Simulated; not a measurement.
# Magnetic state of GdCuSb2 from several starts, part 2 of 2

Wanted: the moments of GdCuSb2 and the energy of each order that was tried.

Plane-wave spin-polarised DFT; first run at PBEsol with U = 6 eV on Gd f; each input names its own settings.

So far. Step 2 (Order 1, typed as ferro ++): The run ends ferromagnetic, with moments up to 7.09 μB.

In doubt: couplings from runs with rigid moments are approximate, which bears on exchange couplings and what follows from them.

## (4) Run 3 (antiferro +−)

Level of this step: PBEsol with U = 6 eV on Gd f; plane-wave spin-polarised DFT, collinear, default PAW files, self-consistent single point.

A self-consistent run from these starting moments shows which magnetic state they lead to.

Contents of input.yaml:

```yaml
crystal:
  lattice:
    - [4.30352829, 0.0, 0.0]
    - [0.0, 4.30352829, 0.0]
    - [0.0, 0.0, 9.99834634]
  atoms:
    - { symbol: Gd, position: [0.0, 0.5, 0.75267726], spin: 7.0 }
    - { symbol: Gd, position: [0.5, 0.0, 0.24732274], spin: -7.0 }
    - { symbol: Cu, position: [0.0, 0.0, 0.5] }
    - { symbol: Cu, position: [0.5, 0.5, 0.5] }
    - { symbol: Sb, position: [0.0, 0.5, 0.34540895] }
    - { symbol: Sb, position: [0.5, 0.0, 0.65459105] }
    - { symbol: Sb, position: [0.0, 0.0, 0.0] }
    - { symbol: Sb, position: [0.5, 0.5, 0.0] }
magnetization:
  spin_polarized: true
kpoints:
  mp_grid: { grid: [10, 10, 6] }
hamiltonian:
  xc: pbesol
  hubbard:
    sites: [{ species: Gd, l: f, u_eff: 6.0 }]
    projectors: ortho-atomic
scf:
  occupations: { method: fermi_dirac, width: 0.15 }
checkpoint:
  write: ground.run
  compress: false
  write_wavefunctions: false
  write_every: 100000
```

Launch:

```console
dft run input.yaml --threads 4 --pin off --max-ram 8192MiB --backend cpu --events-out ev --progress --plain --runs-dir out
```

Numbers of over 12 decimals in the logs are rounded to 6 here.

What it wrote:

```text
[...]
Crystal: 8 atoms, lattice volume = 185.173 Å³
Basis set: ecut = 420 eV, 3625 PW (Γ)
Bands: 91, of which v1, the nominal top of the filled ones, is band 67 counted from 1 (66 counted from 0)
Symmetry: 8 space group operations
[...]
k-points: 84 of 600 (time reversal used)
[...]
Starting moments: Σ|m| = 14 μB on 2 of 8 sites
[...]
Free energy (F): -57270.867560 eV
[...]
Internal energy: -57270.706880 eV  (E = F + TS)
E sigma→0 (E₀):  -57270.787220 eV
Entropy (-TS):   -0.160680 eV (-20.085 meV/atom)
Fermi energy:    13.298880 eV
[...]
Occupation matrices written to <dir>
[key lines of the parts left out:]
SCF converged after 14 iterations
Magnetization: 0.0000 μB (67.0000 up, 67.0000 down)
```

Elapsed: 2.1 min, on 4 threads of Arm Neoverse V2, shared host; peak memory 2.5 GiB; 8.2 min of CPU time.

Site moment by atom:

| atom | site moment (μB) |
| --- | --- |
| Gd1 | 7.11 |
| Gd2 | -7.11 |
| Cu3 | 0.00 |
| Cu4 | 0.00 |
| Sb5 | 0.02 |
| Sb6 | -0.02 |
| Sb7 | 0.00 |
| Sb8 | 0.00 |

The run ends antiferromagnetic, with moments up to 7.11 μB, 0.980 meV an atom below the first run in free energy.

## (5) Run 4 (antiferro q=(0,0,1/2) +−+−)

The cell is doubled to 16 atoms to hold this order.

input.yaml, the sections that differ from step 4:

```yaml
crystal:
  lattice:
    - [4.30352829, 0.0, 0.0]
    - [0.0, 4.30352829, 0.0]
    - [0.0, 0.0, 19.99669268]
  atoms:
    - { symbol: Gd, position: [0.0, 0.5, 0.37633863], spin: 7.0 }
    - { symbol: Gd, position: [0.0, 0.5, 0.87633863], spin: -7.0 }
    - { symbol: Gd, position: [0.5, 0.0, 0.12366137], spin: 7.0 }
    - { symbol: Gd, position: [0.5, 0.0, 0.62366137], spin: -7.0 }
    - { symbol: Cu, position: [0.0, 0.0, 0.25] }
    - { symbol: Cu, position: [0.0, 0.0, 0.75] }
    - { symbol: Cu, position: [0.5, 0.5, 0.25] }
    - { symbol: Cu, position: [0.5, 0.5, 0.75] }
    - { symbol: Sb, position: [0.0, 0.5, 0.172704475] }
    - { symbol: Sb, position: [0.0, 0.5, 0.672704475] }
    - { symbol: Sb, position: [0.5, 0.0, 0.327295525] }
    - { symbol: Sb, position: [0.5, 0.0, 0.827295525] }
    - { symbol: Sb, position: [0.0, 0.0, 0.0] }
    - { symbol: Sb, position: [0.0, 0.0, 0.5] }
    - { symbol: Sb, position: [0.5, 0.5, 0.0] }
    - { symbol: Sb, position: [0.5, 0.5, 0.5] }
kpoints:
  mp_grid: { grid: [10, 10, 3] }
# magnetization, hamiltonian, scf, checkpoint: as in step 4
```

What it wrote:

```text
band count auto-derived: 181 (N_el = 268.0; filled up to band 134; 178 by the electrons, moments and atoms)
Engine: dft, aarch64-unknown-linux-gnu
Pseudopotentials: kind: paw
Pseudopotential: Gd, paw, valence charge 18, recommended cutoff 420 eV (normal), Gd.paw
Pseudopotential: Cu, paw, valence charge 19, recommended cutoff 420 eV (normal), Cu.paw
Pseudopotential: Sb, paw, valence charge 15, recommended cutoff 420 eV (normal), Sb.paw
Functional definition: PBEsol
  exchange = pbesol_x
  correlation = pbesol_c
[...]
SCF iter  11: F=—  HF=-114541.738263 eV  |F-HF|=—  |Δ(HF+E_count)|=   5.95e-4  Δρ=1.56e-4 (↑1.56e-4 ↓1.49e-4)  dr2=5.09e-4  dr2_m=1.66e-7  M=-0.000 μB ∫|m|=29.324 μB  β_m=0.69  ethr=1.50e-6  ⟨swp⟩=2.0  Hψ=26373  notcnv=0
SCF iter  12: F=—  HF=-114541.738229 eV  |F-HF|=—  |Δ(HF+E_count)|=   3.41e-5  Δρ=4.32e-5 (↑4.32e-5 ↓4.30e-5)  dr2=3.91e-5  dr2_m=8.11e-7  M=-0.000 μB ∫|m|=29.324 μB  β_m=0.79  ethr=1.90e-7  ⟨swp⟩=2.0  Hψ=20071  notcnv=0
Error: SIGTERM received: cancelled by the caller after 12 completed SCF iterations
```

Elapsed: 4.9 min, on 4 threads; peak memory 4.7 GiB.

Residual by cycle:

cycle, log10 residual and a bar from the least value:
```
        1        3.0 ##############################
        2        2.1 ##########################
        3        1.6 ########################
        4        0.3 ###################
        5        0.5 ####################
        6       -0.2 #################
        7       -0.5 ################
        8       -1.6 ###########
        9       -2.4 ########
       10       -2.3 ########
       11       -3.3 #####
       12       -4.4
```

The run was cut off at its time limit.

After 12 cycles the residual stands at 3.9e-5.

The program's message: “Error: SIGTERM received: cancelled by the caller after 12 completed SCF iterations”

## (6) Energies of the orders

Lowest of the starts tried; no proof of the ground state. Ranking, by row:

| typed order | final state | order kept | energy over the lowest (meV an atom) | energy (meV a magnetic atom) | largest moment (μB) | net moment (μB a cell) | atoms |
| --- | --- | --- | --- | --- | --- | --- | --- |
| antiferro +- | antiferromagnetic | yes | 0 | 0 | 7.108 | 0 | 8 |
| ferro ++ | ferromagnetic | yes | 0.98 | 3.918 | 7.088 | 14.09 | 8 |

## (7) Results

| Property | Result |
| --- | --- |
| lowest state found | antiferromagnetic (typed antiferro +−) |
| largest site moment in that state | 7.11 μB |
| net moment a cell in that state | 0 μB |
| next state | ferromagnetic, 3.92 meV a magnetic atom higher |

Of the runs that finished, the antiferromagnetic state from the start «antiferro +−» lies lowest, with moments up to 7.11 μB, 3.9 meV a magnetic atom below the next, a ferromagnetic state. The moments on Gd change by no more than 1 % between the orders, so they keep their size. A coupling run on the lowest state with moments reads a negative rotation (-4.2 meV a cell at q = (0.00, 0.36, -0.50) of its cell, a point of a coarse mesh), so another order, collinear or not, may lie lower; for orders in the ranking the self-consistent energies outweigh this reading. Not in the ranking, since the run did not finish: «antiferro q=(1/2,1/2,0) +−+−» and «antiferro q=(0,0,1/2) +−+−».

Caveats: Only free energies at a smearing of 0.15 eV are compared; with states at the Fermi level the differences shift at zero width. Only 2 distinct collinear end states were compared; further patterns, canted and longer-period orders are not in the ranking. The cell is a computed entry of a database, at its computed volume; whether it is the phase that this substance takes at low temperature was not checked, so the results belong to this structure alone. The 4f shell is half filled, so it carries no orbital moment to first order.

[Logs and program files are shortened in this print: banners, set-up blocks, solver, clock and traceback lines can be left out without a mark of their own.]

[Logs are printed without paths, hosts, clocks, repeated set-up lines and the standing remarks that a program may print on its own settings, such as how far it seeks lower states.]

[Hosts, paths, dates, database ids (printed as entryN), source tags and the programs' standing remarks are cut or masked in the printed files.]

[Where a cell is said to come from a database of computed structures, the database is the Materials Project.]
